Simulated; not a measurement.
## Angle-resolved view of the (111) face of fcc Au (6-atom slab)

Wanted: the bands by layer, the work function or ionisation potential, and valence spectra of the (111) face of fcc Au (6-atom slab). Spin–orbit coupling is left out of the bands unless a step names it.

From the literature, measured:
- Work function, clean Au(111): 5.3 eV (UPS He I secondary electron cutoff; single crystal, sputtered and annealed in ultra-high vacuum). “Growth Dynamics of Ultrathin Films of Benzo[1,2-b:4,5-b’]dithiophene Derivatives on Au(111): A Photoelectron Spectroscopy Investigation”, 2023, pmc:10116645.
- Band energy, onset of Au(111) surface state against Fermi level (sample bias): -500 mV (STS (dI/dV); clean Au(111) single crystal; 4.3 K; surface-state onset on the herringbone-reconstructed Au(111) surface, read from dI/dV). “Anionic Character of the Conduction Band of Sodium Chloride”, 2023, arxiv:2310.14070.
- Work function, bare Au(111): 5.5 eV (two-photon photoemission; clean sputtered and annealed single crystal; Clean-surface reference value, compiled with results published earlier). Quoted in “Electronic Properties of Tetraazaperopyrene Derivatives on Au(111): Energy-Level Alignment and Interfacial Band Formation”, 2021, pmc:8450938.

Method: DFT, PBEsol, plane-wave PAW, default files, scalar-relativistic.

### 1. The starting structure

The cell holds 6 atoms: 6 Au. Its edges and angles: a = 2.878 Å, b = 2.878 Å, c = 27.749 Å, α = 90.0°, β = 90.0°, γ = 60.0°. It derives from Au. How the cell was made: stoichiometric; both faces alike. Regions: L1, 1 atom (1 Au); L2, 1 atom (1 Au); L3, 1 atom (1 Au); mid, 1 atom (1 Au); rest, 2 atoms (2 Au). Vacuum lies along c.

### 2. Relaxation

Levels and vacuum steps follow bond lengths, so the atoms are relaxed first. 2 atoms are held to stand for the bulk.

input.yaml

```yaml
crystal:
  lattice:
    - [2.8779245994, 0.0, 0.0]
    - [1.4389622997, 2.4923558133, 0.0]
    - [0.0, 0.0, 27.749077978]
  atoms:
    - { symbol: Au, position: [0.0, 0.0, 0.711702133] }
    - { symbol: Au, position: [0.333333333, 0.333333333, 0.62702128] }
    - { symbol: Au, position: [0.666666667, 0.666666667, 0.542340427] }
    - { symbol: Au, position: [0.0, 0.0, 0.457659573] }
    - { symbol: Au, position: [0.333333333, 0.333333333, 0.37297872] }
    - { symbol: Au, position: [0.666666667, 0.666666667, 0.288297867] }
kpoints:
  mp_grid: { grid: [12, 12, 1] }
scf:
  occupations: { method: fermi_dirac, width: 0.05 }
  n_extra_bands: 8
hamiltonian:
  xc: pbesol
  pseudopotentials: { kind: paw }
output:
  forces: true
  write_potential: true
  volumetric_format: []
relax:
  f_tol: 0.03
  max_steps: 45
  constraints: [{ sites: [2, 3] }]
```

Launch:

```bash
$ dft run input.yaml --threads 4 --pin off --max-ram 12288MiB --backend cpu --events-out ev --progress --plain --runs-dir out
```

Numbers of over 12 decimals in the logs are rounded to 6 here.

What it wrote:

```text
scf.n_extra_bands = 8 over 57 filled bands (N_el = 114.0): the run solves 65 bands
Engine: dft, aarch64-unknown-linux-gnu
Pseudopotentials: kind: paw
Pseudopotential: Au, paw, valence charge 19, recommended cutoff 420 eV (normal), Au.paw
Functional definition: PBEsol
  exchange = pbesol_x
  correlation = pbesol_c
Crystal: 6 atoms, lattice volume = 199.039 Å³
Basis set: ecut = 420 eV, 3897 PW (Γ), exchange–correlation on 40×40×384 points (8 copies of the dense FFT grid, shifted against one another)
Bands: 65, of which v1, the nominal top of the filled ones, is band 57 counted from 1 (56 counted from 0)
Symmetry: 12 space group operations
Space group: P-3m1 (ITA 164), of the structure as read, at distance tolerance 5.8e-5 Å
k-points: 19 of 144
Non-local potential: Au, projectors of the file, l = 0: 3, l = 1: 2, l = 2: 2, l = 3: 1
PAW form: soft (Blöchl's): semilocal exchange-correlation on the pseudo side does not see the compensation charge
PAW frozen core: Au, regenerated for the run's functional, and the local potential with it (the file was generated under x = pbe(κ = 0.804, μ = 0.219515), c = pbe(β = 0.066725))
PAW one-centre angular grid: Au, 590 points (default); XC on 64 Gauss nodes
Initial density: superposition of atomic densities (neutral atoms: chi_scale 0, normalization atom), corrected by the library's trained network
Initial wavefunctions: pseudopotential atomic-orbital guess
Functional: x = pbesol(κ = 0.804, μ = 0.123457), c = pbesol(β = 0.046)
SCF iter   1: F=—  HF=-78041.712217 eV  |F-HF|=—  |Δ(HF+E_count)|=         —  Δρ=6.01e-3  dr2=7.24e-1  ethr=1.77e-3  ⟨swp⟩=7.8  Hψ=4945  notcnv=0  defer=8
preconditioner: auto → LDOS  [insulator: Δε(μ)=0.121 eV  Ē_g=8.120 eV  σ=0.050 eV  W_gap=0.53  n_scr=20 (ndim 8)  ℏωp=21.4 eV  f_vac=0.459  D(μ)=2.70/eV (n_scr^D=12)  ε∞_Penn≈7.9  β→1.0]
SCF iter   2: F=—  HF=-78041.697827 eV  |F-HF|=—  |Δ(HF+E_count)|=   1.44e-2  Δρ=5.00e-3  dr2=6.44e-2  ethr=6.35e-4  ⟨swp⟩=2.9  Hψ=2045  notcnv=0  defer=32
SCF iter   3: F=—  HF=-78041.684011 eV  |F-HF|=—  |Δ(HF+E_count)|=   1.38e-2  Δρ=1.35e-3  dr2=1.76e-2  ethr=5.65e-5  ⟨swp⟩=2.4  Hψ=2125  notcnv=0  defer=32
SCF iter   4: F=—  HF=-78041.682804 eV  |F-HF|=—  |Δ(HF+E_count)|=   1.21e-3  Δρ=6.01e-4  dr2=3.89e-3  ethr=1.55e-5  ⟨swp⟩=2.0  Hψ=1667  notcnv=0  defer=32
SCF iter   5: F=—  HF=-78041.682466 eV  |F-HF|=—  |Δ(HF+E_count)|=   3.38e-4  Δρ=1.38e-4  dr2=3.42e-4  ethr=3.41e-6  ⟨swp⟩=2.1  Hψ=1614  notcnv=0  defer=32
SCF iter   6: F=-78041.682465 eV  HF=-78041.682464 eV  |F-HF|=9.55e-7  |Δ(HF+E_count)|=   1.34e-6  Δρ=3.24e-5  dr2=2.57e-6  ethr=1.97e-8  ⟨swp⟩=12.9  Hψ=12522  notcnv=0
SCF 1 converged in 6 iterations: F = -78041.682465 eV  dr2 = 2.57e-6
  greatest PAW one-centre occupation: 1.001 electrons in one spin orbital (limit 2), on the Au atom at site 3 (counted from 0), in its partial waves of l = 0
relax step   1: F+E_penalty+E_count = -78041.68246540 eV  Δ(F+E_penalty+E_count) = +0.000e0 eV  max|allowed force component| = 1.685e-1 eV/Å  Δτ_max = 0.0000 Å  (6 SCF iters, dr2 threshold 2.25e-5 eV, accepted)
Initial density: handed on by an earlier stage of this run
Initial wavefunctions: those handed on with the density
iter 1 solved again at ethr=1.79e-5 eV; its pass at ethr=3.10e-3 eV (dr2=2.05e-2 eV) is discarded
SCF iter   1: F=—  HF=-78041.686972 eV  |F-HF|=—  |Δ(HF+E_count)|=         —  Δρ=3.20e-3  dr2=2.35e-2  ethr=1.79e-5  ⟨swp⟩=2.4  Hψ=4706  notcnv=0  defer=29
preconditioner: auto → LDOS  [insulator: Δε(μ)=0.168 eV  Ē_g=8.170 eV  σ=0.050 eV  W_gap=0.63  n_scr=20 (ndim 8)  ℏωp=21.4 eV  f_vac=0.455  D(μ)=1.87/eV (n_scr^D=10)  ε∞_Penn≈7.8  β→1.0]
SCF iter   2: F=—  HF=-78041.691056 eV  |F-HF|=—  |Δ(HF+E_count)|=   4.08e-3  Δρ=2.61e-3  dr2=5.24e-2  ethr=1.79e-5  ⟨swp⟩=2.7  Hψ=2177  notcnv=0  defer=29  recentre
SCF iter   3: F=—  HF=-78041.681592 eV  |F-HF|=—  |Δ(HF+E_count)|=   9.46e-3  Δρ=8.50e-4  dr2=2.47e-3  ethr=1.79e-5  ⟨swp⟩=2.5  Hψ=2085  notcnv=0  defer=29
SCF iter   4: F=—  HF=-78041.681246 eV  |F-HF|=—  |Δ(HF+E_count)|=   3.46e-4  Δρ=2.23e-4  dr2=2.39e-4  ethr=2.16e-6  ⟨swp⟩=2.4  Hψ=1955  notcnv=0  defer=29
SCF iter   5: F=—  HF=-78041.681485 eV  |F-HF|=—  |Δ(HF+E_count)|=   2.39e-4  Δρ=3.48e-5  dr2=4.04e-6  ethr=2.10e-7  ⟨swp⟩=2.9  Hψ=2229  notcnv=0  defer=29
SCF iter   6: F=-78041.681485 eV  HF=-78041.681486 eV  |F-HF|=1.65e-7  |Δ(HF+E_count)|=   8.22e-8  Δρ=1.34e-5  dr2=8.90e-7  ethr=1.56e-9  ⟨swp⟩=12.5  Hψ=10939  notcnv=0
SCF 2 converged in 6 iterations: F = -78041.681485 eV  dr2 = 8.90e-7
relax step   2: F+E_penalty+E_count = -78041.68148535 eV  Δ(F+E_penalty+E_count) = +9.800e-4 eV  max|allowed force component| = 1.768e-1 eV/Å  Δτ_max = 0.0821 Å  (6 SCF iters, dr2 threshold 1.77e-6 eV, rejected (line search))
SCF iter   1: F=—  HF=-78041.690545 eV  |F-HF|=—  |Δ(HF+E_count)|=         —  Δρ=1.70e-3  dr2=7.58e-3  ethr=5.58e-5  ⟨swp⟩=4.9  Hψ=3098  notcnv=0  defer=33
preconditioner: auto → LDOS  [metal: Δε(μ)=0.118 eV  Ē_g=8.206 eV  σ=0.050 eV  W_gap=0.49  n_scr=20 (ndim 8)  ℏωp=21.4 eV  f_vac=0.457  D(μ)=2.13/eV (n_scr^D=12)  β→1.0]
SCF iter   2: F=—  HF=-78041.691552 eV  |F-HF|=—  |Δ(HF+E_count)|=   1.01e-3  Δρ=1.43e-3  dr2=1.45e-2  ethr=6.65e-6  ⟨swp⟩=2.7  Hψ=2441  notcnv=0  defer=33
SCF iter   3: F=—  HF=-78041.688936 eV  |F-HF|=—  |Δ(HF+E_count)|=   2.62e-3  Δρ=2.21e-4  dr2=5.06e-4  ethr=6.65e-6  ⟨swp⟩=2.2  Hψ=1935  notcnv=0  defer=33
SCF iter   4: F=—  HF=-78041.688903 eV  |F-HF|=—  |Δ(HF+E_count)|=   3.28e-5  Δρ=1.28e-4  dr2=7.78e-5  ethr=4.44e-7  ⟨swp⟩=2.2  Hψ=1863  notcnv=0  defer=33
SCF iter   5: F=—  HF=-78041.689158 eV  |F-HF|=—  |Δ(HF+E_count)|=   2.55e-4  Δρ=3.05e-5  dr2=2.24e-6  ethr=6.83e-8  ⟨swp⟩=2.0  Hψ=1838  notcnv=0  defer=33
SCF iter   6: F=—  HF=-78041.689158 eV  |F-HF|=—  |Δ(HF+E_count)|=   6.66e-8  Δρ=9.81e-6  dr2=5.33e-7  ethr=1.97e-9  ⟨swp⟩=3.5  Hψ=2616  notcnv=0  defer=33
SCF iter   7: F=-78041.689158 eV  HF=-78041.689158 eV  |F-HF|=3.44e-8  |Δ(HF+E_count)|=   1.01e-7  Δρ=3.37e-6  dr2=6.33e-8  ethr=8.77e-11  ⟨swp⟩=9.3  Hψ=10022  notcnv=0
SCF 3 converged in 7 iterations: F = -78041.689158 eV  dr2 = 6.33e-8
relax step   3: F+E_penalty+E_count = -78041.68915804 eV  Δ(F+E_penalty+E_count) = -6.693e-3 eV  max|allowed force component| = 4.402e-3 eV/Å  Δτ_max = 0.0396 Å  (7 SCF iters, accepted)
NSCF: frozen V_eff on 19 k-points
the band table was solved once a step of the walk had ended and its energy, with any forces and stress, was formed, with the checks that follow a solve (6178 applications of the Hamiltonian). They found nothing against the state; the energy, forces and stress were not computed again (output.eigenvalues in the input reference)
WARN: The input density's exchange-correlation potential varies sharply where the density is thin. Do not read a vacuum level from v_tot or v_xc, or from such a field of the output density. On a cell that repeats whose density bears no net charge and no dipole along the vacuum's axis use v_es (v_loc + v_h of the components); under efield.dipole_correction with no amplitude use v_es + v_field, which holds any external [...]
SCF converged after 7 iterations
Free energy (F): -78041.689158 eV
Harris-Foulkes:  -78041.689158 eV  (|F-HF|=3.44e-8)
Internal energy: -78041.670792 eV  (E = F + TS)
E sigma→0 (E₀):  -78041.679975 eV
Entropy (-TS):   -0.018366 eV (-3.061 meV/atom)
Fermi energy:    7.916499 eV
--- Per-component energies (eV) ---
  E_band       = -2675.994381
  E_kinetic    = 3626.332563
  E_local      = -195719.564806  (includes V_loc(G=0)·N_el)
  E_nonlocal   = 466.155862
  E_hartree    = 96389.219508
  E_xc         = -1357.495371
  E_vxc        = -1644.899590  (∫ρ·V_xc dr)
  E_paw        = -57394.731479  (= ΣΔE_a)
  E_vpaw       = -2182.517467  (= ΣTr[D̂ρ^β])
  E_aug_tail   = 0.008632  (compensation charges beyond the density's cutoff)
  E_ewald      = 75946.547425
  E_core_change = 1.856874  (= ΣΔE_core)
  E_smearing   = -0.018366  (= −TS)
  E_closure    = -0.000000  (closes the sum)
  Σ components = -78041.689158   (vs F -78041.689158, Δ=0.00e0)
--- Forces (eV/Å), atoms counted from 1 ---
  atom   1  Au    -0.00000000    -0.00000000     0.00338928
  atom   2  Au    -0.00000000     0.00000000    -0.00440183
  atom   3  Au     0.00000000     0.00000000     0.00940143
  atom   4  Au    -0.00000000    -0.00000000    -0.00940143
  atom   5  Au     0.00000000    -0.00000000     0.00440183
  atom   6  Au    -0.00000000     0.00000000    -0.00338928
  max |Σ_I F_I| component: 4.63e-18 eV/Å
--- Band table (eV; the first three rows and the last of 19) ---
  k-point 0: bands = [... 53 lower, 5.4276, 5.4276, 5.7624, 5.7624, 5.9483, 5.9483, 7.0705, 7.7338, ... 4 higher]
  k-point 1: bands = [... 53 lower, 5.3923, 5.4270, 5.5658, 5.7651, 5.9591, 6.2006, 7.5681, 8.4130, ... 4 higher]
  k-point 2: bands = [... 53 lower, 5.1920, 5.4195, 5.7691, 5.8792, 5.9860, 6.9269, 8.4263, 9.7360, ... 4 higher]
  k-point 18: bands = [... 53 lower, 5.8365, 10.5671, 10.6314, 10.6314, 11.0635, 11.2598, 11.2598, 12.6269, ... 4 higher]
--- Relaxed structure (3 steps of the walk, 2 accepted, 0 SCFs on fresh bases) ---
  F+E_penalty+E_count = -78041.68915804 eV   max|allowed force component| = 4.402e-3 eV/Å
  atoms:
    - { symbol: Au, position: [1.0178054560359256e-18, 0, 0.713128] }
    - { symbol: Au, position: [0.333333, 0.333333, 0.626964] }
    - { symbol: Au, position: [0.666667, 0.666667, 0.542340427] }
    - { symbol: Au, position: [0.0, 0.0, 0.457659573] }
    - { symbol: Au, position: [0.333333, 0.333333, 0.373036] }
    - { symbol: Au, position: [0.666667, 0.666667, 0.286872] }
```

Elapsed: 12 s, on 4 threads of Arm Neoverse V1, shared host; peak memory 0.66 GiB.

Step by step:

```csv
step,energy less that of the first step (eV),largest force component (eV/Å)
1,0.0000,0.1685
2,0.0010,0.1768
3,-0.0067,0.0044
```

Relaxation step 2 was tried and not accepted.

Forces are held to the 12 operations that the run works with; a distortion that breaks them can't arise in this run.

The atoms that moved most (Å):

```csv
atom,dx,dy,dz,length
Au6,0.000,0.000,-0.040,0.040
Au1,0.000,0.000,0.040,0.040
```

This step gave:

```yaml
free_energy: -78041.6892 eV
energy_at_zero_smearing: -78041.6800 eV
smearing_term_ts: 0.01837 eV
fermi_energy: 7.916 eV
symmetry_operations: 12
work_function_upper_face: 5.287 eV
work_function_lower_face: 5.287 eV
```

The relaxation ends 1.1 meV an atom lower, with a largest force component of 0.0044 eV/Å on the free atoms.

[end of part 1 of 2]

[Logs are printed without paths, hosts, clocks, repeated set-up lines and the standing remarks that a program may print on its own settings, such as how far it seeks lower states.]

[Hosts, paths, dates, database ids (printed as entryN), source tags and the programs' standing remarks are cut or masked in the printed files.]

[Maps of the electrostatic potential energy from the program leave out the sawtooth potential of an applied field or a dipole correction, so their vacuum need not be flat; work functions include it.]
